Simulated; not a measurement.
**Cost against accuracy in the optics of PtS2 (model structure)**

How far do the settings move the optical read-outs of PtS2 (model structure)? The cell was made here by substitution or stacking, whether or not such a phase is known.

Program: an electronic-structure code. Level of theory: DFT, PBE, plane-wave PAW, default files, scalar-relativistic, independent-particle optical response without local fields. Results are calculated unless marked as measured.

This is a report of a sequence of runs, with most program output left out.

## Step 1: The starting structure

The cell holds 3 atoms: 1 Pt and 2 S. Cell: a = 3.457 Å, b = 3.457 Å, c = 28.499 Å, α = 90.0°, β = 90.0°, γ = 120.0°. All Se replaced by S in a single layer of PtSe2. Vacuum lies along c. The height across the vacuum is the one that the program set for its solve, not the one typed.

## Step 2: Relaxation

Spectra hang on bond lengths, so the cell is first brought to its minimum.

This step: DFT, PBE, plane-wave PAW, default files, scalar-relativistic, relaxation.

input.yaml

```yaml
crystal:
  lattice:
    - [3.45658511, 0.0, 0.0]
    - [-1.72829255, 2.99349051, 0.0]
    - [0.0, 0.0, 18.531]
  atoms:
    - { symbol: Pt, position: [0.33333333, 0.66666667, 0.5] }
    - { symbol: S, position: [0.0, 0.0, 0.5633871] }
    - { symbol: S, position: [0.66666667, 0.33333333, 0.4366129] }
  periodic: [true, true, false]
kpoints:
  mp_grid: { grid: [9, 9, 1] }
scf:
  occupations: { method: fermi_dirac, width: 0.05 }
hamiltonian:
  xc: pbe
  pseudopotentials: { kind: paw }
output:
  forces: true
  stress: true
relax:
  f_tol: 0.02
  max_steps: 50
  cell: {}
```

The run is started by

```bash
$ dft run input.yaml --threads 4 --pin off --max-ram 8192MiB --backend cpu --events-out ev --progress --plain --runs-dir out
```

Run time: 4 s. Hardware: 4 threads of Intel Xeon Platinum 8559C (Emerald Rapids), shared host; peak memory 0.63 GiB; 14 s of CPU time.

With the open boundary the program solves in a cell lengthened to 28.5 Å along the normal; volumes below are of that cell.

Step by step:

| step | energy less that of the first step (eV) | largest force component (eV/Å) | volume (Å³) |
| --- | --- | --- | --- |
| 1 | 0.0000 | 1.8078 | 294.88 |
| 2 | -0.2951 | 0.0897 | 310.74 |
| 3 | -0.3000 | 0.0108 | 315.34 |
| 4 | -0.3000 | 0.0021 | 315.46 |
| 5* | -0.3007 | 0.0017 | 315.46 |

Relaxation steps marked * repeat the geometry before them on a plane-wave basis chosen anew for their cell, so energy and pressure can jump there.

Forces are held to the 12 operations that the run works with; a distortion that breaks them can't arise in this run.

| cell as run | before | after | change |
| --- | --- | --- | --- |
| a (Å) | 3.457 | 3.575 | +3.4 % |
| b (Å) | 3.457 | 3.575 | +3.4 % |

The atoms that moved most (Å, along periodic axes as changes of fractional coordinates times the final cell, across vacuum about the mean position):

| atom | dx | dy | dz | length |
| --- | --- | --- | --- | --- |
| S2 | 0.000 | 0.000 | 0.054 | 0.054 |
| S3 | 0.000 | 0.000 | -0.054 | 0.054 |

Final coordinates:

```xyz
3
Lattice="3.5752 0.0000 0.0000 -1.7876 3.0962 0.0000 0.0000 0.0000 28.4985" Properties=species:S:1:pos:R:3
Pt    0.0000    2.0641    9.2655
S     0.0000    0.0000   10.4937
S     1.7876    1.0321    8.0373
```

The relaxation ends with a largest force component of 0.0017 eV/Å.

## Step 3: Spectrum

The spectrum is a sum over vertical transitions between filled and empty bands at the fixed density, so many empty bands are needed.

This step: DFT, PBE, plane-wave PAW, default files, scalar-relativistic, independent-particle optical response without local fields.

input.yaml

```yaml
crystal:
  lattice:
    - [3.5751667523, -3.0e-09, 0.0]
    - [-1.7875833736, 3.0961852317, 0.0]
    - [0.0, 0.0, 17.46]
  atoms:
    - { symbol: Pt, position: [0.3333333333, 0.6666666667, 0.5] }
    - { symbol: S, position: [0.0, 0.0, 0.5703456435] }
    - { symbol: S, position: [0.6666666667, 0.3333333333, 0.4296543565] }
kpoints:
  mp_grid: { grid: [9, 9, 1] }
scf:
  occupations: { method: fixed }
hamiltonian:
  xc: pbe
  pseudopotentials: { kind: paw }
output:
  optics:
    e_range: [0, 20]
    de: 0.05
    sigma: 0.1
    nscf_kmesh: { grid: [15, 15, 1] }
    bands: { spectra_wanted_up_to: 20 }
```

The job ended after 11 s (4 threads; peak memory 1.1 GiB).

Read-outs, printed or worked out from the files:

- static polarisability along x: 6.502 Å
- onset (0.5 % absorbance, or the direct gap if higher): 1.919 eV
- strongest absorbance peak: 2.102 eV
- peak absorbance: 19.06 %
- least direct gap on the mesh: 1.919 eV
- bands summed: 75
- spectra valid up to: 26.04 eV
- program's estimate of the k-sum error in Im epsilon: 0.12 %
- electrons in the f-sum: 21.07

The absorbance of the free sheet, E ∥ x or y has structure finer than the step of the table below, so its rows give means over 0.5 eV, whole bins alone (the curve runs from 0 to 20 eV). Peaks (eV: height): 2.10: 19.1, 3.05: 15.4, 5.60: 8.82, 7.10: 18.0, 12.20: 14.4, 14.10: 9.92.

Table of absorbance of the free sheet, E ∥ x or y by photon energy; means over each step:

photon energy (eV), absorbance of the free sheet, E ∥ x or y (%) and a bar from the least value:
```
      1.0        0.0 
      1.5        0.0 
      2.0       11.1 ####################
      2.5       14.9 ##########################
      3.0       14.0 #########################
      3.5       10.4 ##################
      4.0        9.9 ##################
      4.5        7.9 ##############
      5.0        3.9 #######
      5.5        6.5 ###########
      6.0        6.2 ###########
      6.5       12.6 ######################
      7.0       17.0 ##############################
      7.5       12.1 #####################
      8.0        9.9 #################
      8.5        6.8 ############
      9.0        5.3 #########
      9.5        5.1 #########
     10.0        6.7 ############
     10.5        7.4 #############
     11.0        9.4 #################
     11.5       11.7 #####################
     12.0       13.2 #######################
     12.5       12.9 #######################
     13.0        9.7 #################
     13.5        9.2 ################
     14.0        8.6 ###############
     14.5        7.0 ############
     15.0        6.7 ############
     15.5        5.7 ##########
     16.0        4.7 ########
     16.5        4.2 #######
     17.0        3.6 ######
     17.5        3.8 #######
     18.0        3.2 ######
     18.5        3.0 #####
     19.0        2.5 ####
     19.5        2.3 ####
```

## Step 4: Functional r2SCAN

r2SCAN is a meta-GGA; through the kinetic-energy density it tends to open gaps somewhat over a GGA.

This step: DFT, r2SCAN, plane-wave PAW, default files, scalar-relativistic, independent-particle optical response without local fields.

Changes to input.yaml since step 3:

```diff
@@ -14,3 +14,3 @@
 hamiltonian:
-  xc: pbe
+  xc: r2scan
   pseudopotentials: { kind: paw }
```

It took 26 s on 4 threads; peak memory 1.5 GiB.

This step gave:

| Item | Value |
| --- | --- |
| static polarisability along x | 5.753 Å |
| onset (0.5 % absorbance, or the direct gap if higher) | 2.149 eV |
| strongest absorbance peak | 2.322 eV |
| peak absorbance | 19.12 % |
| least direct gap on the mesh | 2.149 eV |
| bands summed | 73 |
| spectra valid up to | 26.47 eV |
| electrons in the f-sum | 21.77 |

The absorbance of the free sheet has structure finer than the step of the table below, so its rows give means over 1 eV, whole bins alone (the curve runs from 0 to 20 eV). Peaks (eV: height): base run 2.1: 19.1, 3.0: 15.4, 5.6: 8.82, 7.1: 18.0, 12.2: 14.4, 14.1: 9.92; functional r2SCAN 2.3: 18.9, 3.3: 16.0, 4.0: 11.6, 5.9: 8.92, 7.5: 18.6, 13.1: 15.2, 14.8: 10.1.

The runs together. Table of absorbance of the free sheet by photon energy; means over each step:

| photon energy (eV) | base run (%) | functional r2SCAN (%) |
| --- | --- | --- |
| 1 | 0 | 0 |
| 2 | 9.71 | 6.08 |
| 3 | 13.0 | 14.8 |
| 4 | 9.71 | 10.3 |
| 5 | 4.94 | 5.92 |
| 6 | 7.77 | 5.34 |
| 7 | 15.3 | 12.7 |
| 8 | 9.53 | 12.7 |
| 9 | 5.55 | 7.52 |
| 10 | 6.47 | 5.15 |
| 11 | 9.31 | 7.33 |
| 12 | 13.2 | 10.9 |
| 13 | 10.3 | 13.5 |
| 14 | 8.37 | 9.54 |
| 15 | 6.38 | 8.00 |
| 16 | 4.94 | 6.32 |
| 17 | 3.80 | 4.72 |
| 18 | 3.32 | 3.80 |
| 19 | 2.55 | 3.31 |

The static polarisability goes from 6.50 to 5.75 Å, the least direct gap goes from 1.92 to 2.15 eV, the onset goes from 1.92 to 2.15 eV and the strongest peak goes from 2.10 to 2.32 eV, at 2.4 times the base run's time.

## Step 5: Uniaxial strain, x -2.0 %

Deforming the cell changes overlaps and with them gaps and oscillator strengths.

This step: DFT, PBE, plane-wave PAW, default files, scalar-relativistic, independent-particle optical response without local fields.

Changes to input.yaml since step 4:

```diff
@@ -2,4 +2,4 @@
   lattice:
-    - [3.5751667523, -3.0e-09, 0.0]
-    - [-1.7875833736, 3.0961852317, 0.0]
+    - [3.5036634172, -3.0e-09, 0.0]
+    - [-1.7518317061, 3.0961852317, 0.0]
     - [0.0, 0.0, 17.46]
@@ -14,3 +14,3 @@
 hamiltonian:
-  xc: r2scan
+  xc: pbe
   pseudopotentials: { kind: paw }
@@ -21,3 +21,3 @@
     sigma: 0.1
-    nscf_kmesh: { grid: [15, 15, 1] }
+    nscf_kmesh: { grid: [16, 16, 1] }
     bands: { spectra_wanted_up_to: 20 }
```

Wall time 33 s (4 threads); peak memory 1.5 GiB; 2.1 min of CPU time.

Read-outs, printed or worked out from the files:

* static polarisability along x: 6.140 Å
* onset (0.5 % absorbance, or the direct gap if higher): 1.945 eV
* strongest absorbance peak: 2.218 eV
* peak absorbance: 17.08 %
* least direct gap on the mesh: 1.945 eV
* bands summed: 74
* spectra valid up to: 26.08 eV
* program's estimate of the k-sum error in Im epsilon: 0.1 %
* electrons in the f-sum: 21.13

The atoms keep their fractional positions in the strained cell; they aren't relaxed.

The static polarisability goes from 6.50 to 6.14 Å, the least direct gap goes from 1.92 to 1.95 eV, the onset goes from 1.92 to 1.95 eV and the strongest peak goes from 2.10 to 2.22 eV, at 3.1 times the base run's time.

## Step 6: Spin-orbit coupling

Spin-orbit coupling splits p, d and f bands, most on heavy atoms, and doubles the states to solve for.

This step: DFT, PBE, plane-wave PAW, default files, with spin-orbit coupling, independent-particle optical response without local fields.

input.yaml

```yaml
crystal:
  lattice:
    - [3.5751667523, -3.0e-09, 0.0]
    - [-1.7875833736, 3.0961852317, 0.0]
    - [0.0, 0.0, 17.46]
  atoms:
    - { symbol: Pt, position: [0.3333333333, 0.6666666667, 0.5] }
    - { symbol: S, position: [0.0, 0.0, 0.5703456435] }
    - { symbol: S, position: [0.6666666667, 0.3333333333, 0.4296543565] }
kpoints:
  mp_grid: { grid: [9, 9, 1] }
scf:
  occupations: { method: fixed }
hamiltonian:
  xc: pbe
  pseudopotentials: { kind: paw_fr }
magnetization:
  noncollinear: true
  spin_orbit: true
output:
  optics:
    e_range: [0, 20]
    de: 0.05
    sigma: 0.1
    nscf_kmesh: { grid: [15, 15, 1] }
    bands: { spectra_wanted_up_to: 20 }
```

Wall time 1.9 min (4 threads); peak memory 2.2 GiB.

This step gave:

| Item | Value |
| --- | --- |
| static polarisability along x | 6.320 Å |
| onset (0.5 % absorbance, or the direct gap if higher) | 1.844 eV |
| strongest absorbance peak | 2.476 eV |
| peak absorbance | 16.20 % |
| least direct gap on the mesh | 1.844 eV |
| bands summed | 149 |
| spectra valid up to | 25.96 eV |
| electrons in the f-sum | 21.05 |

The absorbance of the free sheet has structure finer than the step of the table below, so its rows give means over 0.5 eV, whole bins alone (the curve runs from 0 to 20 eV). Peaks (eV: height): base run 2.10: 19.1, 3.05: 15.4, 5.60: 8.82, 7.10: 18.0, 12.20: 14.4, 14.10: 9.92; spin-orbit coupling 2.50: 16.1, 5.55: 8.11, 7.00: 15.7, 7.70: 13.8, 12.30: 13.3, 13.50: 9.92, 14.10: 9.38.

The runs together. Table of absorbance of the free sheet by photon energy; means over each step:

| photon energy (eV) | base run (%) | spin-orbit coupling (%) |
| --- | --- | --- |
| 1.0 | 0 | 0 |
| 1.5 | 0.00536 | 0.0513 |
| 2.0 | 11.1 | 9.88 |
| 2.5 | 14.9 | 14.9 |
| 3.0 | 14.0 | 13.8 |
| 3.5 | 10.4 | 10.9 |
| 4.0 | 9.94 | 10.0 |
| 4.5 | 7.90 | 8.58 |
| 5.0 | 3.95 | 4.80 |
| 5.5 | 6.45 | 5.95 |
| 6.0 | 6.16 | 8.16 |
| 6.5 | 12.6 | 11.9 |
| 7.0 | 17.0 | 14.9 |
| 7.5 | 12.1 | 12.5 |
| 8.0 | 9.87 | 10.9 |
| 8.5 | 6.84 | 6.96 |
| 9.0 | 5.28 | 5.62 |
| 9.5 | 5.08 | 5.78 |
| 10.0 | 6.71 | 7.07 |
| 10.5 | 7.44 | 7.50 |
| 11.0 | 9.42 | 9.78 |
| 11.5 | 11.7 | 11.5 |
| 12.0 | 13.2 | 12.3 |
| 12.5 | 12.9 | 12.6 |
| 13.0 | 9.68 | 9.67 |
| 13.5 | 9.22 | 8.79 |
| 14.0 | 8.65 | 8.47 |
| 14.5 | 6.99 | 7.30 |
| 15.0 | 6.68 | 6.67 |
| 15.5 | 5.71 | 5.73 |
| 16.0 | 4.75 | 5.00 |
| 16.5 | 4.20 | 4.06 |
| 17.0 | 3.61 | 3.71 |
| 17.5 | 3.81 | 3.71 |
| 18.0 | 3.20 | 3.35 |
| 18.5 | 3.05 | 3.02 |
| 19.0 | 2.50 | 2.62 |
| 19.5 | 2.34 | 2.34 |

The static polarisability goes from 6.50 to 6.32 Å, the least direct gap goes from 1.92 to 1.84 eV, the onset goes from 1.92 to 1.84 eV and the strongest peak goes from 2.10 to 2.48 eV, at 11 times the base run's time.

## Step 7: Scissors of 0.5 eV

A scissors shift moves all empty bands up rigidly, as a cheap stand-in for the quasiparticle correction.

This step: DFT, PBE, plane-wave PAW, default files, scalar-relativistic, independent-particle optical response without local fields.

Changes to input.yaml since step 6:

```diff
@@ -15,6 +15,3 @@
   xc: pbe
-  pseudopotentials: { kind: paw_fr }
-magnetization:
-  noncollinear: true
-  spin_orbit: true
+  pseudopotentials: { kind: paw }
 output:
@@ -24,2 +21,3 @@
     sigma: 0.1
+    scissors: 0.5
     nscf_kmesh: { grid: [15, 15, 1] }
```

Wall time 15 s (4 threads); peak memory 1.1 GiB; 57 s of CPU time.

Numbers from this step:

| Item | Value |
| --- | --- |
| static polarisability along x | 5.613 Å |
| onset (0.5 % absorbance, or the direct gap if higher) | 2.419 eV |
| strongest absorbance peak | 2.601 eV |
| peak absorbance | 22.40 % |
| least direct gap on the mesh | 2.419 eV |
| bands summed | 73 |
| spectra valid up to | 26.22 eV |
| program's estimate of the k-sum error in Im epsilon | 0.12 % |
| electrons in the f-sum | 20.91 |

The absorbance of the free sheet has structure finer than the step of the table below, so its rows give means over 0.5 eV, whole bins alone (the curve runs from 0 to 20 eV). Peaks (eV: height): base run 2.10: 19.1, 3.05: 15.4, 5.60: 8.82, 7.10: 18.0, 12.20: 14.4, 14.10: 9.92; scissors of 0.5 eV 2.60: 22.4, 3.55: 17.4, 6.10: 9.53, 7.60: 19.0, 12.70: 14.9.

The runs together. The absorbance of the free sheet by photon energy; means over each step:

| photon energy (eV) | base run (%) | scissors of 0.5 eV (%) |
| --- | --- | --- |
| 1.0 | 0 | 0 |
| 1.5 | 0.00536 | 0 |
| 2.0 | 11.1 | 0.00688 |
| 2.5 | 14.9 | 13.2 |
| 3.0 | 14.0 | 17.3 |
| 3.5 | 10.4 | 15.9 |
| 4.0 | 9.94 | 11.7 |
| 4.5 | 7.90 | 11.0 |
| 5.0 | 3.95 | 8.69 |
| 5.5 | 6.45 | 4.33 |
| 6.0 | 6.16 | 6.99 |
| 6.5 | 12.6 | 6.63 |
| 7.0 | 17.0 | 13.4 |
| 7.5 | 12.1 | 17.9 |
| 8.0 | 9.87 | 12.8 |
| 8.5 | 6.84 | 10.4 |
| 9.0 | 5.28 | 7.21 |
| 9.5 | 5.08 | 5.56 |
| 10.0 | 6.71 | 5.33 |
| 10.5 | 7.44 | 7.02 |
| 11.0 | 9.42 | 7.76 |
| 11.5 | 11.7 | 9.80 |
| 12.0 | 13.2 | 12.2 |
| 12.5 | 12.9 | 13.7 |
| 13.0 | 9.68 | 13.3 |
| 13.5 | 9.22 | 10.0 |
| 14.0 | 8.65 | 9.52 |
| 14.5 | 6.99 | 8.92 |
| 15.0 | 6.68 | 7.21 |
| 15.5 | 5.71 | 6.89 |
| 16.0 | 4.75 | 5.88 |
| 16.5 | 4.20 | 4.89 |
| 17.0 | 3.61 | 4.33 |
| 17.5 | 3.81 | 3.71 |
| 18.0 | 3.20 | 3.92 |
| 18.5 | 3.05 | 3.29 |
| 19.0 | 2.50 | 3.13 |
| 19.5 | 2.34 | 2.56 |

The static polarisability goes from 6.50 to 5.61 Å, the least direct gap goes from 1.92 to 2.42 eV, the onset goes from 1.92 to 2.42 eV and the strongest peak goes from 2.10 to 2.60 eV, at 1.5 times the base run's time.

## Step 8: Line width, 0.03 eV

Only the lines' width or shape changes, not the transitions.

Changes to input.yaml since step 7:

```diff
@@ -20,4 +20,3 @@
     de: 0.05
-    sigma: 0.1
-    scissors: 0.5
+    sigma: 0.03
     nscf_kmesh: { grid: [15, 15, 1] }
```

The job ended after 19 s (4 threads; peak memory 1.1 GiB).

This step gave:

```
static polarisability along x                         : 6.498 Å
onset (0.5 % absorbance, or the direct gap if higher) : 1.919 eV
strongest absorbance peak                             : 2.056 eV
peak absorbance                                       : 24.28 %
least direct gap on the mesh                          : 1.919 eV
bands summed                                          : 74
spectra valid up to                                   : 26.08 eV
program's estimate of the k-sum error in Im epsilon   : 0.08 %
electrons in the f-sum                                : 20.99
```

The absorbance of the free sheet has structure finer than the step of the table below, so its rows give means over 1 eV, whole bins alone (the curve runs from 0 to 20 eV). Peaks (eV: height): base run 2.1: 19.1, 3.0: 15.4, 5.6: 8.82, 7.1: 18.0, 12.2: 14.4, 14.1: 9.92; line width, 0.03 eV 2.0: 24.2, 3.0: 16.5, 3.8: 12.8, 6.8: 18.4, 7.1: 19.2, 11.6: 14.5, 12.2: 15.2.

The runs together. The absorbance of the free sheet by photon energy; means over each step:

| photon energy (eV) | base run (%) | line width, 0.03 eV (%) |
| --- | --- | --- |
| 1 | 0 | 0 |
| 2 | 9.71 | 9.58 |
| 3 | 13.0 | 13.0 |
| 4 | 9.71 | 9.66 |
| 5 | 4.94 | 4.87 |
| 6 | 7.77 | 7.77 |
| 7 | 15.3 | 15.3 |
| 8 | 9.53 | 9.54 |
| 9 | 5.55 | 5.53 |
| 10 | 6.47 | 6.47 |
| 11 | 9.31 | 9.26 |
| 12 | 13.2 | 13.2 |
| 13 | 10.3 | 10.2 |
| 14 | 8.37 | 8.38 |
| 15 | 6.38 | 6.35 |
| 16 | 4.94 | 4.96 |
| 17 | 3.80 | 3.81 |
| 18 | 3.32 | 3.31 |
| 19 | 2.55 | 2.55 |

The static polarisability stays at 6.50 Å, the least direct gap stays at 1.92 eV, the onset stays at 1.92 eV and the strongest peak goes from 2.10 to 2.06 eV, at 1.8 times the base run's time.

## Step 9: Runs side by side

Times are for 4 threads of Intel Xeon Platinum 8559C (Emerald Rapids), shared host. The series side by side:

| no. | run | static polarisability along x (Å) | onset (0.5 % absorbance, or the direct gap if higher) (eV) | strongest absorbance peak (eV) | time | memory (GiB) |
| --- | --- | --- | --- | --- | --- | --- |
| 1 | spectrum | 6.502 | 1.919 | 2.102 | 11 s | 1.1 |
| 2 | functional r2SCAN | 5.753 | 2.149 | 2.322 | 26 s | 1.5 |
| 3 | uniaxial strain, x -2.0 % | 6.140 | 1.945 | 2.218 | 33 s | 1.5 |
| 4 | spin-orbit coupling | 6.320 | 1.844 | 2.476 | 1.9 min | 2.2 |
| 5 | scissors of 0.5 eV | 5.613 | 2.419 | 2.601 | 15 s | 1.1 |
| 6 | line width, 0.03 eV | 6.498 | 1.919 | 2.056 | 19 s | 1.1 |

## Step 10: What came out

```yaml
static_polarisability_along_x: 6.50 Å
onset_0p5_absorbance_or_the_direct_gap_if_higher: 1.92 eV
strongest_absorbance_peak: 2.10 eV
peak_absorbance: 19.1 %
```

The static polarisability moves most in “scissors of 0.5 eV” (-14 %), “functional r2SCAN” (-12 %) and “uniaxial strain, x -2.0 %” (-6 %). It changes by under 1 % in “line width, 0.03 eV”. Lines 0.1 eV wide carry a tail of absorption under the direct gap, past the threshold already at 1.80 eV. Across the runs of step 9 the static polarisability along x runs from 5.61 Å (scissors of 0.5 eV) to 6.50 Å (spectrum), while the wall time spans a factor of 11. Excitons and phonon-assisted transitions are missing, and so are local fields; PBE gaps are as a rule too small, which pulls the onset down and the polarisability up. In the base run ε includes the program's bounded estimate of what the bands above those summed add. Spin-orbit coupling is left out of the base run although heavy atoms are present. In the base run the cell is 17.5 Å high, and the in-plane polarisability is (ε − 1) times that height over 4π; a run in another cell uses its own height.

[Logs are printed without paths, hosts, clocks, repeated set-up lines and the standing remarks that a program may print on its own settings, such as how far it seeks lower states.]

[Hosts, paths, dates, database ids (printed as entryN), source tags and the programs' standing remarks are cut or masked in the printed files.]
